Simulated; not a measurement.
# C_Al (0) in a 54-atom cell of AlN (F-43m), part 2 of 2

How does the lattice of AlN (F-43m) respond to C_Al at charge 0, and which states lie at the filling edge? The model is a cell of 54 host atoms with 1 Al taken out and 1 C put in.

Plane-wave PAW DFT, r2SCAN; relaxation and single points of a defect supercell.

So far. Step 2 (Relaxation, r2SCAN): Among the atoms that came to bonding distance: N30–C35 1.50 Å (from 1.89); N34–C35 1.50 Å (from 1.89); N36–C35 1.50 Å (from 1.89).

### Step 3. Single point

Level of this step: plane-wave PAW DFT, r2SCAN; single point of a neutral defect supercell on the structure relaxed with r2SCAN; PAW set soft_1.

The relaxed structure is kept and the sampling changed to a 2×2×2 shifted mesh. This run also reports how far each state near the gap is spread, and the spin density at the nuclei.

The sampling is now a 2×2×2 shifted mesh.

File q0_M1.point/input.yaml:

```yaml
crystal:
  checkpoint: "../q0_M1.relax.run"
  host: checkpoint
basis:
  ecutwfc: 500
  xc_grid: 2
hamiltonian:
  xc: r2scan
  pseudopotentials: { kind: paw, paw: { folder: soft_1 } }
kpoints:
  mp_grid: { grid: [2, 2, 2], shift: [0.5, 0.5, 0.5] }
magnetization:
  spin_polarized: true
  initial_magnetization: 1
  spin_locking: { lock_magnetization: hard }
scf:
  occupations: { method: fermi_dirac, width: 0.01 }
  max_iter: 60
output:
  forces: true
  eigenvalues: true
  charged_corrections:
    epsilon: 4.64
    static_epsilon: 8.51
    defect_position: [0.333333, 0.666667, 0.666667]
  eigenstates: { localisation: true }
  populations: true
  efg: {}
  band_densities: [{ bands: [v1, v1] }, { bands: [c1, c1] }]
  write_density: true
  write_potential: true
  volumetric_format: npy
  elf: true
checkpoint:
  read: "../q0_M1.relax.run"
  write: "../q0_M1.point.run"
  compress: false
  write_wavefunctions: false
  write_every: 100000
```

Started as:

```console
$ dft run input.yaml --threads 4 --pin off --max-ram 7536MiB --backend cpu --events-out ev --progress --plain --runs-dir out
```

Numbers of over 12 decimals in the logs are rounded to 6 here.

Output:

```text
[...]
crystal.checkpoint: the structure is that of <dir>, a `relax` run, at its step 10: its result, under r2scan at a charge of 0 e; 54 atoms read, 0 with a starting moment; crystal.structure_sha256 for this input is
[...]
Crystal: 54 atoms, lattice volume = 563.102 Å³
Basis set: ecut = 500 eV, 14331 PW (Γ), exchange–correlation on 144×144×144 points (8 copies of the dense FFT grid, shifted against one another)
Bands: 163, of which v1, the nominal top of the filled ones, is band 109 counted from 1 (108 counted from 0)
Symmetry: 1 space group operations
[...]
k-points: 4 of 8 (time reversal used)
[...]
Stability of the state it starts from, as read at its close in the collinear treatment: not read, because the mixer in use, unlike msr1, does not test its closes by its own steps (another_mixer); its run was given moments
Starting moments: Σ|m| = 1 μB on 54 of 54 sites; this step starts from the density that it was given
[...]
SCF iter   9: F=-24770.855375 eV  HF=-24770.855375 eV  |F-HF|=3.33e-9  |Δ(HF+E_count)|=   9.99e-8  Δρ=1.56e-6 (↑1.56e-6 ↓1.53e-6)  dr2=3.41e-8  dr2_τ=5.18e-10  dr2_m=8.55e-10  M=1.000 μB ∫|m|=1.141 μB  ethr=4.61e-11  ⟨swp⟩=12.6  Hψ=8221  notcnv=0
SCF 1 converged in 9 iterations: F = -24770.855375 eV  dr2 = 3.41e-8
[...]
this state was not tested for a lower state beside it, because the mixer in use, unlike msr1, does not test its closes by its own steps (another_mixer; see scf.mixing.algorithm and scf.lower_state_search)
SCF converged after 9 iterations
Magnetization: 1.0000 μB (109.0000 up, 108.0000 down)
Absolute magnetization: 1.1442 μB (∫|ρ↑−ρ↓|, with the PAW one-centre terms)
[...]
Per-site moments (μB) at R_I (Å): [(-2.4592366177789202e-5, 0.778752), (0.000504774, 0.775885), (-2.877176197926224e-5, 0.779369), [... 51 left out ...]
Free energy (F): -24770.855375 eV
[...]
Internal energy: -24770.855375 eV  (E = F + TS)
E sigma→0 (E₀):  -24770.855375 eV
Fermi energy:    9.835334 (↑ 10.076221, ↓ 9.206994) eV
[...]
--- Forces (eV/Å), atoms counted from 1 ---
  atom   1  Al     0.04495165     0.04356179     0.04152291
  atom   2  N     -0.03280302    -0.04116574    -0.03878786
  [... 15 atoms left out ...]
  atom  18  N     -0.13325254     0.07303987     0.07419711
  [... 2 atoms left out ...]
  atom  21  Al     0.01180230     0.05014325     0.03747191
  [... 1 atom left out ...]
  atom  23  Al     0.03471345     0.07397977     0.02455167
  [... 1 atom left out ...]
  atom  25  Al     0.00586179     0.03612256     0.04887845
  [... 3 atoms left out ...]
  atom  29  Al     0.05061007     0.05827420     0.05088900
  atom  30  N     -0.08987901    -0.06942501    -0.19598375
  atom  31  Al     0.03467085     0.02610735     0.07324056
  [... 2 atoms left out ...]
  atom  34  N     -0.09097960    -0.19729431    -0.07090486
  atom  35  C      0.15094121    -0.07180223    -0.07705608
  atom  36  N      0.07765610     0.11193821     0.11255610
  [... 18 atoms left out ...]
  max |Σ_I F_I| component: 1.90e-2 eV/Å
--- PAW observables at the nuclei: V_zz in 10²¹ V/m², potentials from the cell's mean, atoms counted from 1 ---
  [... 34 lines on atoms farther from the defect left out ...]
  atom  18  N  V_zz =    -1.542337   η = 0.0216   by run symmetry: allowed
            electrostatic potential = -518.077741 V   contact ρ = 1411.445748 e/Å³   contact ρ_s (e/Å³): all electrons +0.035934, valence +0.039946
  [... 4 lines on atoms farther from the defect left out ...]
  atom  21  Al V_zz =    -1.902636   η = 0.8493   by run symmetry: allowed
[...]
atom  23  Al V_zz =    -2.035529   η = 0.6869   by run symmetry: allowed
[...]
atom  25  Al V_zz =    -1.912206   η = 0.8433   by run symmetry: allowed
[...]
atom  29  Al V_zz =    -2.016359   η = 0.9030   by run symmetry: allowed
[...]
atom  30  N  V_zz =    +7.277990   η = 0.1010   by run symmetry: allowed
[...]
atom  31  Al V_zz =    -2.034259   η = 0.6855   by run symmetry: allowed
[...]
atom  34  N  V_zz =    +7.276181   η = 0.1010   by run symmetry: allowed
[...]
atom  35  C  V_zz =    -3.047238   η = 0.0143   by run symmetry: allowed
[...]
atom  36  N  V_zz =    +7.232079   η = 0.1109   by run symmetry: allowed
[...]
--- Band table (eV; the first three rows and the last of 8) ---
[...]
[... further k-points left out ...]
--- Löwdin populations: 54 sites ---
  site symbol       q [e]    m [muB]
     0     Al      1.8889    -0.0001
     1      N      6.0482     0.0009
  [... 15 atoms left out ...]
    17      N      6.0926     0.0048
  [... 2 atoms left out ...]
    20     Al      1.8934     0.0164
  [... 1 atom left out ...]
    22     Al      1.8932     0.0153
  [... 1 atom left out ...]
    24     Al      1.8934     0.0164
  [... 3 atoms left out ...]
    28     Al      1.8933     0.0158
    29      N      5.7164     0.0316
    30     Al      1.8932     0.0153
  [... 2 atoms left out ...]
    33      N      5.7164     0.0317
    34      C      3.7434     0.6149
    35      N      5.7167     0.0325
  [... 18 atoms left out ...]
  spilling = 0.008104 (of n_electrons = 217.000000)
--- Band densities, each state counted as filled ---
  window                                       electrons  max residual (eV)  cut levels
  bands: [v1, v1]                    1.000000 + 1.000000             3.1e-4           0
  bands: [c1, c1]                    1.000000 + 1.000000             2.8e-4           0
```

Wall time 1.7 min (4 threads of Arm Neoverse V1, shared host); peak memory 2.9 GiB.

In the SCF lines HF is the Harris–Foulkes energy and dr2 the Hartree energy of the density residual, in eV; the loop may stop once dr2 is under the threshold and the program's other checks hold. Hψ counts applications of the Hamiltonian.

Under r2SCAN at a 2×2×2 shifted mesh the largest force component on this structure is 0.20 eV/Å, so it isn't at rest in these settings.

States next to the filling edge at the first k-point, on the run's own zero (eigenstates.tsv). The participation number counts the atoms that a state is spread over, of 54; bands count from 0.

| spin | band | energy (eV) | occupation | participation | largest share on | share |
| --- | --- | --- | --- | --- | --- | --- |
| down | 102 | 6.277 | 1.00 | 21.2 | N20 | 0.13 |
| down | 103 | 6.391 | 1.00 | 13.4 | N18 | 0.22 |
| down | 104 | 6.394 | 1.00 | 22.0 | N54 | 0.08 |
| down | 105 | 6.477 | 1.00 | 21.7 | N18 | 0.14 |
| down | 106 | 6.639 | 1.00 | 9.1 | N18 | 0.28 |
| down | 107 | 7.855 | 1.00 | 2.2 | N18 | 0.66 |
| down | 108 | 10.658 | 0.00 | 9.1 | C35 | 0.30 |
| down | 109 | 11.463 | 0.00 | 35.4 | C35 | 0.08 |
| down | 110 | 11.698 | 0.00 | 46.8 | Al29 | 0.04 |
| down | 111 | 11.710 | 0.00 | 46.0 | Al21 | 0.04 |
| down | 112 | 12.003 | 0.00 | 46.1 | Al27 | 0.04 |
| up | 103 | 6.378 | 1.00 | 12.6 | N18 | 0.23 |
| up | 104 | 6.389 | 1.00 | 21.6 | N54 | 0.08 |
| up | 105 | 6.467 | 1.00 | 21.5 | N18 | 0.13 |
| up | 106 | 6.631 | 1.00 | 9.2 | N18 | 0.28 |
| up | 107 | 7.829 | 1.00 | 2.2 | N18 | 0.66 |
| up | 108 | 9.001 | 1.00 | 5.8 | C35 | 0.37 |
| up | 109 | 11.234 | 0.00 | 29.4 | C35 | 0.08 |
| up | 110 | 11.662 | 0.00 | 46.2 | Al29 | 0.04 |
| up | 111 | 11.663 | 0.00 | 46.1 | Al31 | 0.04 |
| up | 112 | 11.944 | 0.00 | 46.1 | Al27 | 0.04 |
| up | 113 | 12.317 | 0.00 | 49.5 | Al25 | 0.03 |

Under r2SCAN at the first k-point of a 2×2×2 shifted mesh, the highest filled state is spin up, spread over 6 of 54 atoms, and the lowest empty one, 1.66 eV above it, is spin down, spread over 9 of 54 atoms.

Löwdin populations of the atoms near the centre, and their excess over far atoms of the same element, which can also hold differences between inequivalent host sites (the log counts sites from 0):

| atom | distance from the centre (Å) | electrons | excess |
| --- | --- | --- | --- |
| C35 | 0.66 | 3.743 | - |
| N36 | 1.62 | 5.717 | -0.327 |
| N30 | 1.63 | 5.716 | -0.327 |
| N34 | 1.63 | 5.716 | -0.327 |
| N18 | 2.17 | 6.093 | 0.049 |
| Al31 | 3.03 | 1.893 | 0.003 |
| Al23 | 3.03 | 1.893 | 0.003 |
| Al25 | 3.03 | 1.893 | 0.003 |

The largest moments in the atoms' spheres: C35 0.28, N36 0.02, N34 0.02, N30 0.02, N54 0.00, N50 0.00 μB.

Contact couplings A = (2/3) μ0 ge μB gN μN ρs / (2S h), for each element's most abundant magnetic isotope:

| atom | isotope | distance from the centre (Å) | contact spin density (e/Å³) | A (MHz) |
| --- | --- | --- | --- | --- |
| C35 | 13C | 0.66 | 0.994 | 165.6 |
| Al47 | 27Al | 3.09 | 0.132 | 22.8 |
| Al51 | 27Al | 3.09 | 0.131 | 22.7 |
| Al53 | 27Al | 3.08 | 0.116 | 20.1 |
| Al21 | 27Al | 3.03 | 0.102 | 17.6 |
| Al25 | 27Al | 3.03 | 0.102 | 17.6 |
| Al29 | 27Al | 3.04 | 0.0963 | 16.6 |
| Al33 | 27Al | 3.04 | 0.0962 | 16.6 |
| Al31 | 27Al | 3.03 | 0.0905 | 15.6 |
| Al23 | 27Al | 3.03 | 0.0904 | 15.6 |

Spin density in the ac plane at fractional y = 0.667, through the centre, with atoms of Al and C within 0.45 Å of it.

Ten even steps from '_' (-0.01 e/Å³) to '@' (0.35 e/Å³), each cell a mean:
```
____________________________________________________
____________________________________________________
____________________________________________________
____________________________________________________
____________________________________________________
________________________..__________________________
______________..::::________________________________
______________..==@@==______________________________
________________--@@@@==++::________________________
________________..----==@@++::______________________
________________________--==::..____________________
____________________________..______________________
____________________________________________________
________________________..__________________________
____________________________________________________
____________________________________________________
____________________________________________________
____________________________________________________
____________________________________________________
____________________________________________________
____________________________________________________
____________________________________________________
____________________________________________________
____________________________________________________
```
Columns run along a (9.3 Å), rows up along c (9.3 Å). Atoms in or near the plane, at fractional coordinates: Al at (0.99, 0.00), Al at (0.00, 0.33), Al at (0.99, 0.67), Al at (0.33, 0.00), Al at (0.33, 0.34), C at (0.42, 0.64), Al at (0.66, 0.00), Al at (0.67, 0.34), Al at (0.67, 0.66).

Electrostatic potential energy in the ac plane at fractional y = 0.667, through the centre, with atoms of Al and C within 0.45 Å of it. With pseudopotentials it is smooth inside the atoms' cores, unlike the true potential.

Values in eV, 13 rows by 16 columns, each cell a mean:
```
  5  -5   7   8  -2   5  -4   1   8   2   1   1  -3   8   5  -1
  3   3   9  11   9   3   0   5   9   9   6   2   4   9  10   8
  5   4  12  14  12   9  -4   0   7   4   5   4  -2   7   3   2
  1   4  12  14  12   3  -8  -9   1  -5   1  -1   2   6  -4   4
  9  -4   9  13  12  -2 -10  -7   5  -2   7   7  -2   8   3   1
 -1  -1   7  11  12   8  -6  -8   5   8   1  -3  -1   8   9   5
  8   1   6   7   5   7  -6  -8   5   6   6   5   1   8   7   7
 -1   0   0   1  -4  -2   0  -2   2  -5  -2  -1  -2   2  -1  -4
 12  -3   7   4   0  13  -2   4   7  -3  10   7  -1   8   1   4
 -1  -5   5   9   3  -2  -5   2   8   6  -1  -2  -3   7   8   0
  7   3   8   9   9   8   4   6   9   8   9   5   4   9   9   9
  3  -2   0   3  -2   1   1  -3   5  -2  -1   2  -3   6   0  -2
  4   0   6   1   0   7  -2   6   5  -3  10   1   3   8  -3   7
```
Columns run along a (9.3 Å; values clipped at the 3rd and 97th percentile), rows up along c (9.3 Å). Atoms in or near the plane, at fractional coordinates: Al at (0.99, 0.00), Al at (0.00, 0.33), Al at (0.99, 0.67), Al at (0.33, 0.00), Al at (0.33, 0.34), C at (0.42, 0.64), Al at (0.66, 0.00), Al at (0.67, 0.34), Al at (0.67, 0.66).

Valence density in the ac plane at fractional y = 0.667, through the centre, with atoms of Al and C within 0.45 Å of it. It is the smooth field of the valence electrons, not physical close to the nuclei.

Ten even steps from '0' (0.1 e/Å³) to '9' (2.1 e/Å³), each cell a mean:
```
00000000000000000000000000
00000000000000000000000000
22100000011100000111100001
23310000123210000133210001
24421000136631000135521001
13431000137973100124542100
01221000136874200012332100
00110000257753200001111100
00000000147752100000000000
00000000136752100000000000
11110000026752000111100000
13321000026852100123310000
13553100026984100125531000
12564210013674200024653100
01233210001233200012343100
00111110000011100000111100
00000000000000000000000000
00000000000000000000000000
11110000012100000122100000
13321000123320000134310000
13552100024542000135531000
13564210013553100124542100
01243210002333100012332100
00111110000111100000111000
```
Columns run along a (9.3 Å), rows up along c (9.3 Å). Atoms in or near the plane, at fractional coordinates: Al at (0.99, 0.00), Al at (0.00, 0.33), Al at (0.99, 0.67), Al at (0.33, 0.00), Al at (0.33, 0.34), C at (0.42, 0.64), Al at (0.66, 0.00), Al at (0.67, 0.34), Al at (0.67, 0.66).

From the caveats of place-levels on the r2SCAN run of this state at a 2×2×2 shifted mesh, each cut to its opening words:

- charge 0 (1 μB): its alignment with the host at atomic sites is doubtful: the mean over the far sites moves by -0.0580 eV from their farther parts to their nearer, more than [...]
- charge 0 (1 μB): the far atoms show a dipole or second moment of the defect's charge, for which the correction takes or leaves out 0.225 eV: further moments aren't read, and [...]
- charge 0 (1 μB): flagged: stability check not made

### Step 4. Summary of results

```
charge                                                                 : 0
total moment                                                           : 1.00 μB, locked in the input
energy gained in the first finished relaxation of this state as set up : 3.11 eV, from the randomly displaced start
largest displacement from the ideal sites                              : 0.66 Å
neighbours of C35                                                      : N 1.50, N 1.50, N 1.50, Al 2.56, Al 2.56, Al 2.56 Å
move of C35 off its site                                               : 0.66 Å
highest filled state at the first k-point                              : spin up, spread over 6 of 54 atoms
lowest empty state at the first k-point                                : 1.66 eV above it, spin down, spread over 9 of 54 atoms
```

What this shows: At charge 0 the cell relaxes by 3.11 eV from its start (a figure that depends in part on that start) in its first finished relaxation; after the last one (r2SCAN) atoms stand up to 0.66 Å from the ideal sites; at the first k-point the highest filled state is spread over 6 of 54 atoms and the lowest empty one lies 1.66 eV above it. place-levels (r2SCAN) holds charge 0 at 1 μB, and puts (+1/0) at 3.10 eV and (0/−1) at 4.90 eV above the valence top, with a gap of 3.92 eV. The energy fell by 3.108 eV from the randomly displaced start; against the sites as typed, C35 ends farthest off, by 0.66 Å. C35 ends 0.66 Å from where it was put, so the defect's name tells the start alone. What this leaves open: r2SCAN makes the gap too small and tends to spread out bound carriers; force components of up to 0.20 eV/Å remain in a run at the final settings.

[Logs are printed without paths, hosts, clocks, repeated set-up lines and the standing remarks that a program may print on its own settings, such as how far it seeks lower states.]

[Hosts, paths, dates, database ids (printed as entryN), source tags and the programs' standing remarks are cut or masked in the printed files.]

[A defect's name tells the site on which it was built; relaxed atoms can leave that site.]

[For some hosts the program warned that the k-mesh of the response run may be too coarse for force constants and the static dielectric constant; such warnings are not shown here.]
